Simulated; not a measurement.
# BP (F-43m): ε0 across the axis, mean against strain, fitted and tested on a withheld row

System: BP (F-43m), 1 B and 1 P in the cell. From the study “BP (F-43m) under biaxial strain in the (111) plane”.

Method: DFT LDA, scalar-relativistic, plane waves, PAW; PAW set soft_1. Settings shared by all rows: cutoff 420 eV. The PAW files were made for PBE; the program adapts parts of them to the functional of the run, but their partial waves stay those of PBE, an approximation that was not tested in this session. Only the zone centre was solved, so an instability at another wavevector cannot show here.

Stress is positive in compression; energies are extrapolated to zero smearing, and E0 is that at rest; the axis is the normal of the plane; the edges not held and the atoms are relaxed in each cell.

Results; the value marked ? is withheld:

| strain (%) | ε0 across the axis, mean |
| --- | --- |
| -4 | 9.4155 |
| -3 | 9.3711 |
| -2 | 9.3462 |
| -1 | 9.3397 |
| 0 | 9.3491 |
| 1 | 9.3783 |
| 2 | ? |
| 3 | 9.4836 |
| 4 | 9.5614 |

What ε0 across the axis, mean should the row at strain = 2 % hold? Fit a suitable law to the other rows.

**Law.** No simple law fixes how ε0 follows the strain; it is smooth while the state stays the same, so a cubic is fitted. In symbols, ε0 = c0 + c1 x + c2 x² + c3 x³, x in %.

**Fit.** Least squares on 8 rows gives c0 = 9.3498, c1 = 0.019397, c2 = 0.0086552 and c3 = -7.2399e-5.

| strain (%) | computed | fit | computed − fit |
| --- | --- | --- | --- |
| -4 | 9.4155 | 9.41533 | 0.00017 |
| -3 | 9.3711 | 9.37146 | -0.00036 |
| -2 | 9.3462 | 9.34621 | -0.00001 |
| -1 | 9.3397 | 9.33913 | 0.00057 |
| 0 | 9.3491 | 9.34980 | -0.00070 |
| 1 | 9.3783 | 9.37778 | 0.00052 |
| 3 | 9.4836 | 9.48393 | -0.00033 |
| 4 | 9.5614 | 9.56124 | 0.00016 |

At zero strain ε0 changes by 0.207 % for each percent of strain.

**Prediction.** At strain = 2 % the law predicts 9.42264. The computed value is 9.4226, within one unit of its last digit of the prediction. The row lies between fitted rows, so this is an interpolation. The miss is of the size of the rounding of the printed values.

Measured cost of this study's runs, whether or not they are used above (LDA, BP, 2 atoms, cutoff 420 eV), all on 4 threads of Arm Neoverse N1, shared host:

| run | k-mesh | runs | wall time |
| --- | --- | --- | --- |
| cell relaxation | 10×10×10 | 1 | 3.3 s |
| cell relaxation | 12×12×12 | 9 | 3.5 to 11 s each |
| DFPT phonons | 12×12×12 | 9 | 17 to 24 s each |

[Hosts, paths, dates, database ids (printed as entryN), source tags and the programs' standing remarks are cut or masked in the printed files.]
